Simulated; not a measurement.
# Cu_i (void) in ZnS (F-43m), charge 0, part 2 of 2

Aim: the structure, spin and electronic states of Cu_i (void) in ZnS (F-43m) with charge 0. The model is a cell of 54 host atoms with 1 Cu put in.

Plane-wave PAW DFT, r2SCAN; relaxation and single points of a defect supercell.

So far: The starting structure; Relaxing the atoms, r2SCAN.

## Step 2: Relaxing the atoms, r2SCAN (continued)

Level of this step: plane-wave PAW DFT, r2SCAN; relaxation of all atoms of a defect supercell; PAW set soft_1.

Relaxation path:

```
step  energy less that of the first step (eV)  largest force component (eV/Å)
   1                                   0.0000                          1.6461
   2                                  -0.7973                          0.8761
   3                                  -1.1109                          0.2380
   4                                  -1.1366                          0.1836
   5                                  -1.1830                          0.1393
   6                                  -1.2234                          0.0974
   7                                  -1.2439                          0.0367
   8                                  -1.2534                          0.0635
   9                                  -1.2691                          0.1179
  10                                  -1.2961                          0.1099
  11                                  -1.3231                          0.0890
  12                                  -1.3543                          0.0863
  13                                  -1.3907                          0.0923
  14                                  -1.4186                          0.0510
  15                                  -1.4151                          0.1525
  16                                  -1.4293                          0.0301
  17                                  -1.4299                          0.0361
  18                                  -1.4299                          0.0443
  19                                  -1.4311                          0.0093
  20                                  -1.4311                          0.0092
```

Relaxation step 15 was tried and not accepted.

The atoms that moved most (Å, from the sites as typed, ahead of the random displacement, the mean shift of all atoms taken out):

```csv
atom,dx,dy,dz,length
Cu55,1.318,1.320,1.318,2.284
Zn25,-0.070,0.017,-0.070,0.101
Zn21,-0.069,-0.068,0.015,0.099
Zn37,0.015,-0.068,-0.069,0.098
Zn5,-0.023,-0.073,-0.023,0.080
Zn13,-0.023,-0.023,-0.073,0.080
Zn35,-0.073,-0.023,-0.023,0.080
S12,-0.050,0.014,-0.050,0.072
```

The largest force component ends at 0.0092 eV/Å, within the tolerance of 0.02 eV/Å. The energy fell by 1.43 eV, counted from the randomly displaced start.

Neighbours of Cu55 at the end:

```
atom  distance (Å)
 S18         2.376
 S12         2.381
 S16         2.382
 S54         2.382
Zn35         2.738
Zn13         2.739
 Zn5         2.741
Zn31         2.763
Zn23         2.765
 Zn1         2.766
```

## Step 3: Levels and charges at this geometry

The relaxed structure is kept and the sampling changed to a 2×2×2 shifted mesh. This run also reports how far each state near the gap is spread, and the spin density at the nuclei.

The sampling is now a 2×2×2 shifted mesh.

Contents of q0_M1.point/input.yaml:

```yaml
crystal:
  checkpoint: "../q0_M1.relax.run"
  host: checkpoint
basis:
  ecutwfc: 500
  xc_grid: 2
hamiltonian:
  xc: r2scan
  pseudopotentials: { kind: paw, paw: { folder: soft_1 } }
kpoints:
  mp_grid: { grid: [2, 2, 2], shift: [0.5, 0.5, 0.5] }
magnetization:
  spin_polarized: true
  initial_magnetization: 1
  spin_locking: { lock_magnetization: hard }
scf:
  occupations: { method: fermi_dirac, width: 0.01 }
  max_iter: 60
output:
  forces: true
  eigenvalues: true
  charged_corrections:
    epsilon: 6.09
    static_epsilon: 9.21
    defect_position: [0.083333, 0.75, 0.75]
  eigenstates: { localisation: true }
  populations: true
  efg: {}
  band_densities: [{ bands: [v1, v1] }, { bands: [c1, c1] }]
  write_density: true
  write_potential: true
  volumetric_format: npy
checkpoint:
  read: "../q0_M1.relax.run"
  write: "../q0_M1.point.run"
  compress: false
  write_wavefunctions: false
  write_every: 100000
```

Launch:

```bash
$ dft run input.yaml --threads 4 --pin off --max-ram 15073MiB --backend cpu --events-out ev --progress --plain --runs-dir out
```

Numbers of over 12 decimals in the logs are rounded to 6 here.

The log of the run:

```text
[...]
crystal.checkpoint: the structure is that of <dir>, a `relax` run, at its step 20: its result, under r2scan at a charge of 0 e; 55 atoms read, 0 with a starting moment; crystal.structure_sha256 for this input is
[...]
Crystal: 55 atoms, lattice volume = 1057.178 Å³
Basis set: ecut = 500 eV, 26813 PW (Γ), exchange–correlation on 180×180×180 points (8 copies of the dense FFT grid, shifted against one another)
Bands: 308, of which v1, the nominal top of the filled ones, is band 253 counted from 1 (252 counted from 0)
Symmetry: 1 space group operations
[...]
k-points: 4 of 8 (time reversal used)
[...]
Stability of the state it starts from, as read at its close in the collinear treatment: not read, because the mixer in use, unlike msr1, does not test its closes by its own steps (another_mixer); its run was given moments
Starting moments: Σ|m| = 1 μB on 55 of 55 sites; this step starts from the density that it was given
[...]
SCF iter  12: F=-120930.967863 eV  HF=-120930.967863 eV  |F-HF|=3.78e-8  |Δ(HF+E_count)|=   2.60e-8  Δρ=1.71e-6 (↑1.71e-6 ↓1.46e-6)  dr2=5.48e-8  dr2_τ=1.42e-10  dr2_m=2.62e-10  M=1.000 μB ∫|m|=1.051 μB  ethr=1.06e-11  ⟨swp⟩=8.0  Hψ=16309  notcnv=0
SCF 1 converged in 12 iterations: F = -120930.967863 eV  dr2 = 5.48e-8
[...]
this state was not tested for a lower state beside it, because the mixer in use, unlike msr1, does not test its closes by its own steps (another_mixer; see scf.mixing.algorithm and scf.lower_state_search)
SCF converged after 12 iterations
Magnetization: 1.0000 μB (253.0000 up, 252.0000 down)
Absolute magnetization: 1.0762 μB (∫|ρ↑−ρ↓|, with the PAW one-centre terms)
[...]
Per-site moments (μB) at R_I (Å): [(0.00437856, 0.954053), (0.010864, 0.955673), (0.002444, 0.958929), [... 52 left out ...]
Free energy (F): -120930.967863 eV
[...]
Internal energy: -120930.963089 eV  (E = F + TS)
E sigma→0 (E₀):  -120930.965476 eV
Entropy (-TS):   -0.004774 eV (-0.087 meV/atom)
Fermi energy:    9.111898 (↑ 9.374281, ↓ 7.394732) eV
[...]
--- Forces (eV/Å), atoms counted from 1 ---
  atom   1  Zn    -0.02453584     0.05770224     0.05872820
  atom   2  S     -0.02269869    -0.03101873    -0.03189964
  [... 2 atoms left out ...]
  atom   5  Zn     0.01384528     0.04764531     0.01494509
  [... 6 atoms left out ...]
  atom  12  S     -0.09545642     0.04487424    -0.09580814
  atom  13  Zn     0.01186535     0.01554887     0.04901093
  [... 2 atoms left out ...]
  atom  16  S     -0.09489426    -0.09627145     0.04707191
  atom  17  Zn     0.01742795     0.01877608     0.01828232
  [... 17 atoms left out ...]
  atom  35  Zn     0.04913670     0.01455396     0.01175692
  [... 12 atoms left out ...]
  atom  48  S     -0.02193850    -0.02177871    -0.02744608
  [... 3 atoms left out ...]
  atom  52  S     -0.02179032    -0.02682414    -0.02195782
  [... 1 atom left out ...]
  atom  54  S      0.04792527    -0.09596820    -0.09531392
  atom  55  Cu    -0.00748363    -0.00697256    -0.00734176
  max |Σ_I F_I| component: 6.48e-4 eV/Å
--- PAW observables at the nuclei: V_zz in 10²¹ V/m², potentials from the cell's mean, atoms counted from 1 ---
  [... 8 lines on atoms farther from the defect left out ...]
  atom   5  Zn V_zz =    -1.566528   η = 0.8454   by run symmetry: allowed
            electrostatic potential = -3942.533367 V   contact ρ = 169878.033893 e/Å³   contact ρ_s (e/Å³): all electrons +0.440634, valence +0.444857
  [... 12 lines on atoms farther from the defect left out ...]
  atom  12  S  V_zz =    +3.561551   η = 0.0479   by run symmetry: allowed
[...]
atom  13  Zn V_zz =    -1.572777   η = 0.8465   by run symmetry: allowed
[...]
atom  16  S  V_zz =    +3.552411   η = 0.0475   by run symmetry: allowed
[...]
atom  17  Zn V_zz =    -0.230193   η = 0.0221   by run symmetry: allowed
[...]
atom  35  Zn V_zz =    -1.574126   η = 0.8472   by run symmetry: allowed
[...]
atom  48  S  V_zz =    +0.432818   η = 0.2912   by run symmetry: allowed
[...]
atom  52  S  V_zz =    +0.433557   η = 0.2851   by run symmetry: allowed
[...]
atom  54  S  V_zz =    +3.549046   η = 0.0472   by run symmetry: allowed
[...]
atom  55  Cu V_zz =    -0.078054   η = 0.1187   by run symmetry: allowed
[...]
--- Band table (eV; the first three rows and the last of 8) ---
[...]
[... further k-points left out ...]
--- Löwdin populations: 55 sites ---
  site symbol       q [e]    m [muB]
     0     Zn     10.6865     0.0115
     1      S      7.1298     0.0144
  [... 2 atoms left out ...]
     4     Zn     10.6830     0.0081
  [... 6 atoms left out ...]
    11      S      7.0976     0.0265
    12     Zn     10.6831     0.0081
  [... 2 atoms left out ...]
    15      S      7.0977     0.0265
    16     Zn     10.6804     0.0084
  [... 17 atoms left out ...]
    34     Zn     10.6831     0.0081
  [... 12 atoms left out ...]
    47      S      7.1316     0.0048
  [... 3 atoms left out ...]
    51      S      7.1316     0.0048
  [... 1 atom left out ...]
    53      S      7.0977     0.0264
    54     Cu     18.6348     0.1915
  spilling = 0.010782 (of n_electrons = 505.000000)
--- Band densities, each state counted as filled ---
  window                                       electrons  max residual (eV)  cut levels
  bands: [v1, v1]                    1.000000 + 1.000000             2.4e-4           0
  bands: [c1, c1]                    1.000000 + 1.000000             2.8e-4           0
```

Elapsed: 9.1 min, on 4 threads of Arm Neoverse V1, shared host; peak memory 8.4 GiB; 34 min of CPU time.

In the SCF lines HF is the Harris–Foulkes energy and dr2 the Hartree energy of the density residual, in eV; the loop may stop once dr2 is under the threshold and the program's other checks hold. Hψ counts applications of the Hamiltonian.

Under r2SCAN at a 2×2×2 shifted mesh the largest force component on this structure is 0.10 eV/Å.

States next to the filling edge at the first k-point, on the run's own zero (eigenstates.tsv). The participation number counts the atoms that a state is spread over, of 55; bands count from 0.

```csv
spin,band,energy (eV),occupation,participation,largest share on,share
down,246,5.446,1.00,7.2,Cu55,0.35
down,247,5.527,1.00,19.2,Cu55,0.18
down,248,5.527,1.00,19.2,Cu55,0.18
down,249,5.627,1.00,4.5,Cu55,0.44
down,250,5.926,1.00,12.5,Cu55,0.24
down,251,5.926,1.00,12.5,Cu55,0.24
down,252,8.856,0.00,45.5,Cu55,0.05
down,253,9.386,0.00,24.8,Cu55,0.13
down,254,9.732,0.00,49.3,Zn19,0.03
down,255,9.841,0.00,45.6,Zn19,0.04
down,256,10.010,0.00,49.7,Zn17,0.04
up,248,5.511,1.00,19.4,Cu55,0.18
up,249,5.585,1.00,4.7,Cu55,0.44
up,250,5.904,1.00,13.7,Cu55,0.22
up,251,5.904,1.00,13.7,Cu55,0.22
up,252,8.739,1.00,31.6,Cu55,0.09
up,253,9.249,1.00,31.8,Cu55,0.11
up,254,9.696,0.00,50.0,Zn19,0.04
up,255,9.800,0.00,46.7,Zn19,0.05
up,256,9.954,0.00,38.6,Zn5,0.06
up,257,9.954,0.00,38.5,Zn13,0.05
up,258,9.983,0.00,49.8,Zn17,0.04
```

Valence electrons by atom (Löwdin), nearest atoms first, with the excess over far atoms of the same element, which can also hold differences between inequivalent host sites (the log counts sites from 0):

```csv
atom,distance from the centre (Å),electrons,excess
Cu55,2.29,18.635,-
Zn13,2.35,10.683,0.001
Zn5,2.35,10.683,0.001
Zn35,2.35,10.683,0.001
Zn17,2.38,10.680,-0.002
S54,2.71,7.098,-0.035
S16,2.71,7.098,-0.035
S12,2.71,7.098,-0.035
```

The largest moments in the atoms' spheres: Cu55 0.05, S12 0.03, S16 0.03, S54 0.03, S18 0.03, Zn37 0.02 μB.

Isotropic hyperfine couplings from the contact spin densities (Fermi contact term with core polarisation, no dipolar part), the largest:

```csv
atom,isotope,distance from the centre (Å),contact spin density (e/Å³),A (MHz)
Cu55,63Cu,2.29,9.67,1700.1
Zn37,67Zn,4.52,3.49,145.1
Zn21,67Zn,4.53,3.49,144.9
Zn25,67Zn,4.53,3.48,144.5
Zn19,67Zn,6.99,2.95,122.6
S12,33S,2.71,2.34,118.9
S54,33S,2.71,2.34,118.9
S16,33S,2.71,2.34,118.9
S18,33S,4.66,1.93,98.1
S32,33S,6.01,0.627,31.9
```

Spin density in the ac plane at fractional y = 0.750, through the centre.

Ten even steps from '_' (0.00 × 1e-2 e/Å³) to '@' (1.67 × 1e-2 e/Å³), each cell a mean:
```
..::==****++==::..______________________________________________
..--**%%@@%%##++--..____________________________________________
..--**@@@@####%%**==..__________________________________________
__::==##@@%%++##%%**--..________________________________________
__..::++##@@@@@@@@##++::..______________________________________
____..::==**%%%%%%##++--....____________________________________
______....::--======--::..______________________________________
____________............________________________________________
________________________________________________________________
________________________________________________________________
________________________________________________________________
________________________________________________________________
________________________________________________________________
________________________________________________________________
________________________________________________________________
________________________________________________________________
________________________________________________________________
________________________________________________________________
________________________________________________________________
________________________________________________________________
________________________________________________________________
________________________________________________________________
__........______________________________________________________
..::::----::..__________________________________________________
```
Columns run along a (11.4 Å), rows up along c (11.4 Å).

Valence density in the ac plane at fractional y = 0.750, through the centre. It is the smooth field of the valence electrons, not physical close to the nuclei.

Values in units of 1e-1 e/Å³, 13 rows by 16 columns, each cell a mean:
```
3.3 1.6 2.0 1.8 3.5 4.3 1.4 0.5 0.7 2.7 5.6 2.3 0.6 0.6 1.7 4.8
1.5 1.8 6.1 7.6 2.2 1.5 1.0 0.7 0.7 0.8 1.4 1.3 0.7 0.7 0.7 1.1
0.3 0.5 1.9 4.8 2.4 0.7 0.3 0.3 0.6 0.7 0.4 0.3 0.3 0.5 0.7 0.5
0.6 0.2 0.5 1.5 2.3 1.1 0.3 0.3 0.8 1.9 1.4 0.4 0.2 0.5 1.6 1.8
3.1 0.7 0.4 1.2 4.3 4.2 1.1 0.4 0.8 3.4 5.7 1.9 0.5 0.5 2.2 5.9
2.5 1.0 0.6 0.7 1.6 2.7 1.4 0.7 0.7 1.2 2.6 2.0 0.8 0.7 0.9 2.2
0.5 0.4 0.5 0.7 0.6 0.5 0.5 0.5 0.6 0.6 0.5 0.5 0.4 0.6 0.7 0.5
0.4 0.2 0.4 0.9 1.1 0.5 0.2 0.3 0.7 1.2 0.8 0.3 0.2 0.5 1.1 1.0
2.1 0.5 0.4 1.5 4.4 3.3 0.7 0.3 0.9 3.5 4.4 1.2 0.3 0.6 2.4 4.9
3.3 1.0 0.6 0.8 2.7 4.1 1.6 0.6 0.7 1.8 4.3 2.4 0.8 0.6 1.2 3.7
0.9 0.6 0.6 0.7 0.7 0.8 0.7 0.6 0.7 0.7 0.8 0.8 0.6 0.6 0.7 0.7
0.3 0.2 0.4 0.7 0.7 0.4 0.2 0.3 0.6 0.8 0.5 0.2 0.2 0.5 0.8 0.6
1.2 0.5 0.5 1.3 2.9 1.9 0.5 0.3 0.9 2.8 2.7 0.7 0.3 0.6 2.1 3.1
```
Columns run along a (11.4 Å), rows up along c (11.4 Å).

Electrostatic potential energy in the ac plane at fractional y = 0.750, through the centre. With pseudopotentials it is smooth inside the atoms' cores, unlike the true potential.

Ten even steps from '_' (-10 eV) to '@' (11 eV), each cell a mean:
```
::##%%%%%%%%%%##++..__==##@@@@@@@@%%##::____++%%@@@@@@@@%%++..__
--**####****######++--==##%%@@@@@@@@%%##--::++##@@@@@@@@@@%%**--
####%%##==__..==##%%####%%@@@@@@@@@@@@@@%%####%%@@@@@@@@@@@@%%%%
@@@@@@%%**..__..++%%@@@@@@@@@@@@@@@@@@@@@@@@@@@@@@@@@@@@@@@@@@@@
@@@@@@@@%%##==--**%%@@@@@@@@@@@@@@@@@@@@@@@@@@@@@@@@@@@@@@@@@@@@
@@@@@@@@@@@@%%####%%@@@@@@@@@@@@@@@@@@@@@@@@@@@@@@@@@@@@@@@@@@@@
@@@@@@@@@@@@%%%%####%%@@@@@@@@@@@@%%%%##%%%%@@@@@@@@@@@@%%####%%
**%%@@@@@@@@%%##==--==##@@@@@@@@@@%%**::::++%%@@@@@@@@@@##++..::
..**%%@@@@@@@@%%==____==##@@@@@@@@%%##::____++%%@@@@@@@@%%++____
::**%%@@@@@@@@@@##==::--##%%@@@@@@@@%%**--..==##@@@@@@@@@@%%++::
####%%@@@@@@@@@@@@%%####%%%%@@@@@@@@@@@@%%####%%@@@@@@@@@@@@%%%%
@@@@@@@@@@@@@@@@@@@@@@@@@@@@@@@@@@@@@@@@@@@@@@@@@@@@@@@@@@@@@@@@
@@@@@@@@@@@@@@@@@@@@@@@@@@@@@@@@@@@@@@@@@@@@@@@@@@@@@@@@@@@@@@@@
@@@@@@@@@@@@@@@@@@@@@@@@@@@@@@@@@@@@@@@@@@@@@@@@@@@@@@@@@@@@@@@@
@@@@@@@@@@@@%%%%####%%@@@@@@@@@@@@%%######%%@@@@@@@@@@@@%%####%%
**%%@@@@@@@@%%##--::==##@@@@@@@@@@%%**::::++%%@@@@@@@@@@##++::--
::**%%@@@@@@@@##==____--##@@@@@@@@%%##::____++%%@@@@@@@@%%++____
::**%%@@@@@@@@@@##==::--##%%@@@@@@@@%%**--::==##@@@@@@@@@@%%++::
####%%@@@@@@@@@@@@%%####%%%%@@@@@@@@@@@@%%####%%@@@@@@@@@@@@%%%%
@@@@@@@@@@@@@@@@@@@@@@@@@@@@@@@@@@@@@@@@@@@@@@@@@@@@@@@@@@@@@@@@
@@@@@@@@@@@@@@@@@@@@@@@@@@@@@@@@@@@@@@@@@@@@@@@@@@@@@@@@@@@@@@@@
@@@@@@@@@@@@@@@@@@@@@@@@@@@@@@@@@@@@@@@@@@@@@@@@@@@@@@@@@@@@@@@@
@@@@@@@@@@@@@@%%####%%@@@@@@@@@@@@%%######%%@@@@@@@@@@@@%%####%%
##%%@@@@@@@@%%##++::==##@@@@@@@@@@%%**::::++%%@@@@@@@@@@##++::--
```
Columns run along a (11.4 Å; values clipped at the 3rd and 97th percentile), rows up along c (11.4 Å).

From the caveats of place-levels on the r2SCAN run of this state at a 2×2×2 shifted mesh, each cut to its opening words:

- charge 0 (1 μB): a band-filling correction moves a carrier to the host's band edge, which changes its energy by -0.516 eV
- charge 0 (1 μB): its displacements don't fall off away from the defect: farther atoms stand 0.02 Å off the host's places
- charge 0 (1 μB): its moments are held at its close (magnetization.spin_locking), by a field of 0.259 eV a Bohr magneton, and its energy and levels are of the state that this [...]
- charge 0 (1 μB): flagged: stability check not made

## Step 4: Results

```yaml
charge: 0
total_moment: 1.00 μB, locked in the input
energy_gained_in_the_first_finished_relaxation_of_this_state_as_set_up: 1.43 eV, from the start as set up
largest_displacement_from_the_places_given_at_the_start: 2.28 Å
neighbours_of_cu55: S 2.38, S 2.38, S 2.38, S 2.38, Zn 2.74, Zn 2.74, Zn 2.74, Zn 2.76, Zn 2.77, Zn 2.77 Å
states_at_the_filling_edge: filled in part
```

In words: At charge 0 the cell relaxes by 1.43 eV from its start (a figure that depends in part on that start) in its first finished relaxation; after the last one (r2SCAN) atoms stand up to 2.28 Å from the places given at the start. place-levels (r2SCAN) holds charge 0 at 1 μB, and puts (+1/0) at 2.70 eV (with band filling) above the valence top, with a gap of 2.70 eV. The energy fell by 1.431 eV from the randomly displaced start; against the sites as typed, Cu55 ends farthest off, by 2.28 Å, once the mean shift is taken out. Cu55 ends 2.29 Å from where it was put, so the defect's name tells the start alone. Under r2SCAN at a 2×2×2 shifted mesh, some levels at the filling edge are filled in part, under a smearing of 0.01 eV. Under r2SCAN at a 2×2×2 shifted mesh, the place-levels run that reads this state adds a band-filling term of -0.52 eV, which it does where it finds carriers beyond a band edge of the host. Under r2SCAN the spin or a carrier reads as spread out; as far as it is, those hyperfine couplings shrink as the cell grows and aren't those of a centre alone. Limits: r2SCAN makes the gap too small and tends to spread out bound carriers.

[Logs are printed without paths, hosts, clocks, repeated set-up lines and the standing remarks that a program may print on its own settings, such as how far it seeks lower states.]

[Hosts, paths, dates, database ids (printed as entryN), source tags and the programs' standing remarks are cut or masked in the printed files.]

[A defect's name tells the site on which it was built; relaxed atoms can leave that site.]

[For some hosts the program warned that the k-mesh of the response run may be too coarse for force constants and the static dielectric constant; such warnings are not shown here.]
